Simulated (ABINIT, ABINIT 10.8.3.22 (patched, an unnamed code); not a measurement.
# Quasiparticle gap of RbCaH3 (Pm-3m) in ABINIT

Aim: the G0W0 gap of RbCaH3 (Pm-3m) on LDA, step by step.

Main program and level: ABINIT 10.8.3.22 (patched build); LDA and many-body steps on it, plane waves.

## (1) Set-up

It takes space group Pm-3m (No. 221, cubic). Conventional cell: a = 4.547 Å, b = 4.547 Å, c = 4.547 Å, α = 90.00°, β = 90.00°, γ = 90.00°. Rb has 12 H at 3.22 Å nearest. Nearest to Ca lie 6 H at 2.27 Å. H has 2 Ca at 2.27 Å and 8 H at 3.22 Å and 4 Rb at 3.22 Å nearest. Farther neighbours are not listed.

The cell and positions come from the Crystallography Open Database and are kept as given unless a step says otherwise.

## (2) Ground state

This step: ABINIT 10.8.3.22 (patched build); DFT, LDA, plane waves, norm-conserving pseudopotentials.

The ground-state density comes first.

run.abi reads:

```
acell 3*1.0 Angstrom
rprim 
  4.547000000000 0.000000000000 0.000000000000
  0.000000000000 4.547000000000 0.000000000000
  0.000000000000 0.000000000000 4.547000000000
ntypat 3
znucl 37 20 1
natom 5
typat 1 2 3 3 3
xred 
  0.000000000000 0.000000000000 0.000000000000
  0.500000000000 0.500000000000 0.500000000000
  0.000000000000 0.500000000000 0.500000000000
  0.500000000000 0.000000000000 0.500000000000
  0.500000000000 0.500000000000 0.000000000000
pp_dirpath "pseudos"
pseudos "Rb.upf, Ca.upf, H.upf"
ecut 31
ngkpt 4 4 4
nshiftk 1
shiftk 0 0 0
kptopt 1
chksymbreak 0
nband 17
occopt 1
tolvrs 1e-10
nstep 60
prtwf 0
optforces 0
optstress 0
indata_prefix "in"
outdata_prefix "out"
tmpdata_prefix "tmp"
```

Command:

```sh
abinit run.abi > log
```

Numbers of over 12 decimals in the logs are rounded to 6 here.

What it wrote:

```text
.Version 10.8.3.22 of ABINIT. v10.8.2 released Aug 2026.

 Symmetries : space group Pm -3 m (#221); Bravais cP (primitive cubic)
================================================================================
 Values of the parameters that define the memory need of the present run
     intxc =       0    ionmov =       0      iscf =       7    lmnmax =       6
     lnmax =       6     mgfft =      45  mpssoang =       3    mqgrid =    3001
     natom =       5  nloc_mem =       1    nspden =       1   nspinor =       1
    nsppol =       1      nsym =      48    n1xccc =    2501    ntypat =       3
    occopt =       1   xclevel =       1
-    mband =          17        mffmem =           1         mkmem =          10
       mpw =        5244          nfft =       91125          nkpt =          10
================================================================================
  Rough estimation (10% accuracy) of disk space for files :
================================================================================

--------------------------------------------------------------------------------
------------- Echo of variables that govern the present computation ------------
--------------------------------------------------------------------------------
 -outvars: echo values of preprocessed input variables --------
            acell      1.8897261259E+00  1.8897261259E+00  1.8897261259E+00 Bohr

      chksymbreak           0
             ecut      3.10000000E+01 Hartree
-          fftalg         112

              ixc       -1012
              kpt      0.00000000E+00  0.00000000E+00  0.00000000E+00
                       2.50000000E-01  0.00000000E+00  0.00000000E+00
                       5.00000000E-01  0.00000000E+00  0.00000000E+00
                       2.50000000E-01  2.50000000E-01  0.00000000E+00
                       5.00000000E-01  2.50000000E-01  0.00000000E+00
                       5.00000000E-01  5.00000000E-01  0.00000000E+00
                       2.50000000E-01  2.50000000E-01  2.50000000E-01
                       5.00000000E-01  2.50000000E-01  2.50000000E-01
                       5.00000000E-01  5.00000000E-01  2.50000000E-01
                       5.00000000E-01  5.00000000E-01  5.00000000E-01
         kptrlatt        4    0    0      0    4    0      0    0    4
          kptrlen      3.43703388E+01
P           mkmem          10
            natom           5
            nband          17
            ngfft          45      45      45
             nkpt          10
            nstep          60
             nsym          48
           ntypat           3
              occ      2.000000  2.000000  2.000000  2.000000  2.000000  2.000000
                       2.000000  2.000000  2.000000  2.000000  2.000000  0.000000
                       0.000000  0.000000  0.000000  0.000000  0.000000
        optforces           0
        optstress           0
            prtwf           0
            rprim      4.5470000000E+00  0.0000000000E+00  0.0000000000E+00
                       0.0000000000E+00  4.5470000000E+00  0.0000000000E+00
[...]
spgroup         221

           tolvrs      1.00000000E-10

             xred      0.0000000000E+00  0.0000000000E+00  0.0000000000E+00
[...]
znucl       37.00000   20.00000    1.00000

================================================================================

 chkinp: Checking input parameters for consistency.

================================================================================
== DATASET  1 ==================================================================
-   mpi_nproc: 1, omp_nthreads: -1 (-1 if OMP is not activated)

--- !DatasetInfo
iteration_state: {dtset: 1, }
dimensions: {natom: 5, nkpt: 10, mband: 17, nsppol: 1, nspinor: 1, nspden: 1, mpw: 5244, }
cutoff_energies: {ecut:  31.0, pawecutdg:  -1.0, }
electrons: {nelect:   2.20000000E+01, charge:   0.00000000E+00, occopt:   1.00000000E+00, tsmear:   1.00000000E-02, }

 Real(R)+Recip(G) space primitive vectors, cartesian coordinates (Bohr,Bohr^-1):
 R(1)=  8.5925847  0.0000000  0.0000000  G(1)=  0.1163794  0.0000000  0.0000000
 R(2)=  0.0000000  8.5925847  0.0000000  G(2)=  0.0000000  0.1163794  0.0000000
 R(3)=  0.0000000  0.0000000  8.5925847  G(3)=  0.0000000  0.0000000  0.1163794
 Unit cell volume ucvol=  6.3441211E+02 bohr^3
 Angles (23,13,12)=  9.00000000E+01  9.00000000E+01  9.00000000E+01 degrees

 getcut: wavevector=  0.0000  0.0000  0.0000  ngfft=  45  45  45
         ecut(hartree)=     31.000   => boxcut(ratio)=   2.04307

--- Pseudopotential description ------------------------------------------------
- Rb Generated using ONCVPSP code by D. R. Hamann
- 37.00000   9.00000  180309                  znucl, zion, pspdat
12 -1012 2 -1 2226                            pspcod,pspxc,lmax,lloc,mmax
     nproj     2     2     2
  pspatm : epsatm=   34.43095479
         --- l  ekb(1:nproj) -->
[...]
pspatm: atomic psp has been read  and splines computed

- Ca Generated using ONCVPSP code by D. R. Hamann
- 20.00000  10.00000  180309                  znucl, zion, pspdat
12 -1012 2 -1 1724                            pspcod,pspxc,lmax,lloc,mmax
     nproj     2     2     2
  pspatm : epsatm=   12.51424511
         --- l  ekb(1:nproj) -->
[...]
pspatm: atomic psp has been read  and splines computed

- H Generated using ONCVPSP code by D. R. Hamann
-  1.00000   1.00000  180309                  znucl, zion, pspdat
12 -1012 1 -1 1180                            pspcod,pspxc,lmax,lloc,mmax
     nproj     2     1     0
  pspatm : epsatm=    0.35439867
         --- l  ekb(1:nproj) -->
[...]
1   -0.275071
 pspatm: atomic psp has been read  and splines computed

   1.05618471E+03                                ecore*ucvol(ha*bohr**3)
--------------------------------------------------------------------------------

_setup2: Arith. and geom. avg. npw (full set) are    5232.297    5232.279

================================================================================

--- !BeginCycle
iteration_state: {dtset: 1, }
solver: {iscf: 7, nstep: 60, nline: 4, wfoptalg: 0, }
tolerances: {tolvrs: 1.00E-10, }

     iter   Etot(hartree)      deltaE(h)  residm     vres2
 ETOT  1  -67.507487728033    -6.751E+01 5.297E-02 2.520E+02
 ETOT  2  -67.577565480936    -7.008E-02 1.995E-02 2.932E+01
 ETOT  3  -67.579504985599    -1.940E-03 6.594E-02 6.108E+00
 ETOT  4  -67.579807081556    -3.021E-04 1.327E-03 1.256E-01
 ETOT  5  -67.579818444907    -1.136E-05 2.720E-04 2.940E-03
 ETOT  6  -67.579818808999    -3.641E-07 3.859E-04 1.409E-04
 ETOT  7  -67.579818825316    -1.632E-08 1.179E-04 1.209E-06
 ETOT  8  -67.579818825476    -1.596E-10 1.671E-04 1.747E-08
 ETOT  9  -67.579818825480    -4.476E-12 1.229E-04 3.715E-10
 ETOT 10  -67.579818825481    -1.378E-12 1.836E-04 1.571E-11

 At SCF step   10       vres2   =  1.57E-11 < tolvrs=  1.00E-10 =>converged.

--- !ResultsGS
iteration_state: {dtset: 1, }
comment   : Summary of ground state results
lattice_vectors:
- [  8.5925847,   0.0000000,   0.0000000, ]
- [  0.0000000,   8.5925847,   0.0000000, ]
- [  0.0000000,   0.0000000,   8.5925847, ]
lattice_lengths: [   8.59258,    8.59258,    8.59258, ]
lattice_angles: [ 90.000,  90.000,  90.000, ] # degrees, (23, 13, 12)
lattice_volume:   6.3441211E+02
convergence: {deltae: -1.378E-12, res2:  1.571E-11, residm:  1.836E-04, diffor:  0.000E+00, }
etotal    :  -6.75798188E+01
entropy   :   0.00000000E+00
fermie    :  -6.52540829E-03
cartesian_stress_tensor: null
pressure_GPa: null
xred      :
- [  0.0000E+00,   0.0000E+00,   0.0000E+00, Rb]
- [  5.0000E-01,   5.0000E-01,   5.0000E-01, Ca]
- [  0.0000E+00,   5.0000E-01,   5.0000E-01,  H]
- [  5.0000E-01,   0.0000E+00,   5.0000E-01,  H]
- [  5.0000E-01,   5.0000E-01,   0.0000E+00,  H]
cartesian_forces: null
force_length_stats: {min: null, max: null, mean: null, }

 Integrated electronic density in atomic spheres:
 ------------------------------------------------
 Atom  Sphere_radius  Integrated_density
[...]
================================================================================

 ----iterations are completed or convergence reached----

 Mean square residual over all n,k,spin=   20.241E-07; max=  18.358E-05
 reduced coordinates (array xred) for    5 atoms
       0.000000000000      0.000000000000      0.000000000000
       0.500000000000      0.500000000000      0.500000000000
       0.000000000000      0.500000000000      0.500000000000
       0.500000000000      0.000000000000      0.500000000000
       0.500000000000      0.500000000000      0.000000000000
 rms dE/dt=  0.0000E+00; max dE/dt=  0.0000E+00; dE/dt below (all hartree)
    1       0.000000000000      0.000000000000      0.000000000000
    2       0.000000000000      0.000000000000      0.000000000000
    3       0.000000000000      0.000000000000      0.000000000000
    4       0.000000000000      0.000000000000      0.000000000000
    5       0.000000000000      0.000000000000      0.000000000000

 cartesian coordinates (angstrom) at end:
    1      0.000000     0.000000     0.000000
    2      2.273500     2.273500     2.273500
    3      0.000000     2.273500     2.273500
    4      2.273500     0.000000     2.273500
    5      2.273500     2.273500     0.000000
 length scales=  1.889726125908  1.889726125908  1.889726125908 bohr
              =  1.000000000000  1.000000000000  1.000000000000 angstroms
 prteigrs : about to open file out_EIG
 Fermi (or HOMO) energy (hartree) =  -0.00653   Average Vxc (hartree)=  -0.30501
 Eigenvalues (hartree) for nkpt=  10  k points:
 kpt#   1, nband= 17, wtk=  0.01563, kpt=  0.0000  0.0000  0.0000 (reduced coord)
  -1.41121   -0.93480   -0.72233   -0.72233   -0.72233   -0.34883   -0.34883   -0.34883
  -0.10962   -0.01995   -0.01995    0.21017    0.21017    0.21017    0.25867    0.25870
   0.26149
 prteigrs : prtvol=0 or 1, do not print more k-points.

--- !EnergyTerms
iteration_state     : {dtset: 1, }
comment             : Components of total free energy in Hartree
kinetic             :  2.20551731399630E+01
hartree             :  1.49536679153449E+01
xc                  : -1.52821203974081E+01
Ewald energy        : -4.11470160702013E+01
psp_core            :  1.66482431963364E+00
local_psp           : -5.15301489593952E+01
non_local_psp       :  1.70580122658162E+00
total_energy        : -6.75798188254814E+01
total_energy_eV     : -1.83894055249359E+03
band_energy         : -1.13147495156422E+01

== END DATASET(S) ==============================================================
================================================================================

 -outvars: echo values of variables after computation  --------
           etotal     -6.7579818825E+01
            nband          17
             nkpt          10
          spgroup         221
 [... the other variables as echoed above ...]

 Calculation completed.
```

It took 20 s on 1 MPI rank of Arm Neoverse V2, shared host; peak memory 0.08 GiB.

Numbers from this step:

- total energy: -1838.9406 eV
- gap: 2.932 eV
- k of the valence top: 0.5, 0.5, 0
- k of the conduction bottom: 0.5, 0.5, 0
- least direct gap: 2.932 eV

The gap is direct, at (0.500, 0.500, 0.000).

## (3) Empty states on the mesh, 2×2×2 mesh, 179 bands

The sums over transitions need many empty states on a uniform mesh; this step solves for them.

Edit run.abi of step 2 so:

```diff
@@ -18,3 +18,3 @@
 ecut 31
-ngkpt 4 4 4
+ngkpt 2 2 2
 nshiftk 1
@@ -23,9 +23,10 @@
 chksymbreak 0
-nband 17
-occopt 1
-tolvrs 1e-10
+iscf -2
+irdden 1
+istwfk *1
+nband 179
+nbdbuf 16
+tolwfr 1e-09
 nstep 60
-prtwf 0
-optforces 0
-optstress 0
+prtvol 0
 indata_prefix "in"
```

Command:

```sh
abinit run.abi > log
```

What it wrote:

```text
.Version 10.8.3.22 of ABINIT. v10.8.2 released Aug 2026.

 Symmetries : space group Pm -3 m (#221); Bravais cP (primitive cubic)
[... echo of the input left out ...]
== DATASET  1 ==================================================================
-   mpi_nproc: 1, omp_nthreads: -1 (-1 if OMP is not activated)

--- !DatasetInfo
iteration_state: {dtset: 1, }
dimensions: {natom: 5, nkpt: 4, mband: 179, nsppol: 1, nspinor: 1, nspden: 1, mpw: 5248, }
cutoff_energies: {ecut:  31.0, pawecutdg:  -1.0, }
electrons: {nelect:   2.20000000E+01, charge:   0.00000000E+00, occopt:   1.00000000E+00, tsmear:   1.00000000E-02, }

 Real(R)+Recip(G) space primitive vectors, cartesian coordinates (Bohr,Bohr^-1):
 R(1)=  8.5925847  0.0000000  0.0000000  G(1)=  0.1163794  0.0000000  0.0000000
 R(2)=  0.0000000  8.5925847  0.0000000  G(2)=  0.0000000  0.1163794  0.0000000
 R(3)=  0.0000000  0.0000000  8.5925847  G(3)=  0.0000000  0.0000000  0.1163794
 Unit cell volume ucvol=  6.3441211E+02 bohr^3
 Angles (23,13,12)=  9.00000000E+01  9.00000000E+01  9.00000000E+01 degrees

 getcut: wavevector=  0.0000  0.0000  0.0000  ngfft=  45  45  45
         ecut(hartree)=     31.000   => boxcut(ratio)=   2.04307

--- Pseudopotential description ------------------------------------------------
- Rb Generated using ONCVPSP code by D. R. Hamann
- 37.00000   9.00000  180309                  znucl, zion, pspdat
12 -1012 2 -1 2226                            pspcod,pspxc,lmax,lloc,mmax
     nproj     2     2     2
  pspatm : epsatm=   34.43095479
         --- l  ekb(1:nproj) -->
             0    9.016699   -0.508289
             1    3.217695   -0.387021
             2    1.152608   -1.054299
 pspatm: atomic psp has been read  and splines computed

- Ca Generated using ONCVPSP code by D. R. Hamann
- 20.00000  10.00000  180309                  znucl, zion, pspdat
12 -1012 2 -1 1724                            pspcod,pspxc,lmax,lloc,mmax
     nproj     2     2     2
  pspatm : epsatm=   12.51424511
         --- l  ekb(1:nproj) -->
[...]
pspatm: atomic psp has been read  and splines computed

- H Generated using ONCVPSP code by D. R. Hamann
-  1.00000   1.00000  180309                  znucl, zion, pspdat
12 -1012 1 -1 1180                            pspcod,pspxc,lmax,lloc,mmax
     nproj     2     1     0
  pspatm : epsatm=    0.35439867
         --- l  ekb(1:nproj) -->
[...]
1   -0.275071
 pspatm: atomic psp has been read  and splines computed

--------------------------------------------------------------------------------

================================================================================
 prteigrs : about to open file out_EIG
 Non-SCF case, kpt    1 (  0.00000  0.00000  0.00000), residuals and eigenvalues=
  5.22E-10  9.71E-11  6.55E-11  6.05E-10  9.78E-10  1.82E-10  2.04E-10  3.45E-10
  1.33E-10  1.74E-10  4.18E-10  1.76E-10  5.42E-10  7.74E-10  8.72E-11  1.05E-10
  2.63E-10  1.17E-10  4.10E-10  2.17E-10  2.43E-10  4.74E-10  1.60E-10  2.86E-10
[...]
-1.4112E+00 -9.3480E-01 -7.2233E-01 -7.2233E-01 -7.2233E-01 -3.4883E-01
 -3.4883E-01 -3.4883E-01 -1.0962E-01 -1.9952E-02 -1.9952E-02  2.1017E-01
  2.1017E-01  2.1017E-01  2.5867E-01  2.5867E-01  2.5867E-01  2.6152E-01
[...]
2.6513E+00  2.6513E+00  2.6513E+00  2.6783E+00  2.6783E+00  2.6783E+00
  2.7394E+00  2.7538E+00  2.7538E+00  2.7538E+00  2.7735E+00  2.7834E+00
  2.7834E+00  2.7835E+00  2.7919E+00  2.7919E+00  2.8309E+00
 prteigrs : prtvol=0 or 1, do not print more k-points.

--- !ResultsGS
iteration_state: {dtset: 1, }
comment   : Summary of ground state results
lattice_vectors:
- [  8.5925847,   0.0000000,   0.0000000, ]
- [  0.0000000,   8.5925847,   0.0000000, ]
- [  0.0000000,   0.0000000,   8.5925847, ]
lattice_lengths: [   8.59258,    8.59258,    8.59258, ]
lattice_angles: [ 90.000,  90.000,  90.000, ] # degrees, (23, 13, 12)
lattice_volume:   6.3441211E+02
convergence: {deltae:  0.000E+00, res2:  0.000E+00, residm:  9.958E-10, diffor:  0.000E+00, }
etotal    :  -6.75798188E+01
entropy   :   0.00000000E+00
fermie    :  -6.52540829E-03
cartesian_stress_tensor: null
pressure_GPa: null
xred      :
- [  0.0000E+00,   0.0000E+00,   0.0000E+00, Rb]
- [  5.0000E-01,   5.0000E-01,   5.0000E-01, Ca]
- [  0.0000E+00,   5.0000E-01,   5.0000E-01,  H]
- [  5.0000E-01,   0.0000E+00,   5.0000E-01,  H]
- [  5.0000E-01,   5.0000E-01,   0.0000E+00,  H]
cartesian_forces: null
force_length_stats: {min: null, max: null, mean: null, }

 Integrated electronic density in atomic spheres:
 ------------------------------------------------
 Atom  Sphere_radius  Integrated_density
[...]
================================================================================

 ----iterations are completed or convergence reached----

 Mean square residual over all n,k,spin=   40.405E-11; max=  99.576E-11
 reduced coordinates (array xred) for    5 atoms
[...]
0.500000000000      0.500000000000      0.000000000000

 cartesian coordinates (angstrom) at end:
    1      0.000000     0.000000     0.000000
    2      2.273500     2.273500     2.273500
    3      0.000000     2.273500     2.273500
    4      2.273500     0.000000     2.273500
    5      2.273500     2.273500     0.000000
 length scales=  1.889726125908  1.889726125908  1.889726125908 bohr
              =  1.000000000000  1.000000000000  1.000000000000 angstroms
 prteigrs : about to open file out_EIG
 Eigenvalues (hartree) for nkpt=   4  k points:
 kpt#   1, nband=179, wtk=  0.12500, kpt=  0.0000  0.0000  0.0000 (reduced coord)
[...]
2.65098    2.65098    2.65129    2.65129    2.65129    2.67827    2.67827    2.67827
   2.73937    2.75375    2.75375    2.75376    2.77345    2.78338    2.78338    2.78351
   2.79191    2.79195    2.83092
 prteigrs : prtvol=0 or 1, do not print more k-points.

== END DATASET(S) ==============================================================
================================================================================

 -outvars: echo values of variables after computation  --------
            nband         179
             nkpt           4
          spgroup         221
 [... the other variables as echoed above ...]

 Calculation completed.
```

Run time: 1.9 min. Hardware: 1 MPI rank; peak memory 0.14 GiB.

Numbers from this step:

```yaml
gap: 2.932 eV
k_of_the_valence_top: 0.5, 0.5, 0
k_of_the_conduction_bottom: 0.5, 0.5, 0
least_direct_gap: 2.932 eV
k_points_computed: 4
lowest_point_of_the_top_converged_band_above_the_valence_top: 72.3230 eV
```

On this mesh the gap is 2.932 eV.

(Continued in part 2 of 2.)

[Paths, hosts, dates, memory and timing lines, banners, echoed tables and standing remarks are left out of the program output.]

[Logs are printed without paths, hosts, clocks, repeated set-up lines and the standing remarks that a program may print on its own settings, such as how far it seeks lower states.]

[Runs of the session that timed out or met a known fault of the program may be left out.]

[Hosts, paths, dates, database ids (printed as entryN), source tags and the programs' standing remarks are cut or masked in the printed files.]

[G0W0 gaps are taken among the corrected bands and points alone; a level outside them can change the order at an edge.]

[Where the unnamed code stands beside ABINIT at settings called matched, ABINIT's density can come from a denser mesh and the files from another edition; pairs whose starting gaps differed by over 0.03 eV were left out, so agreement reads better than it is.]
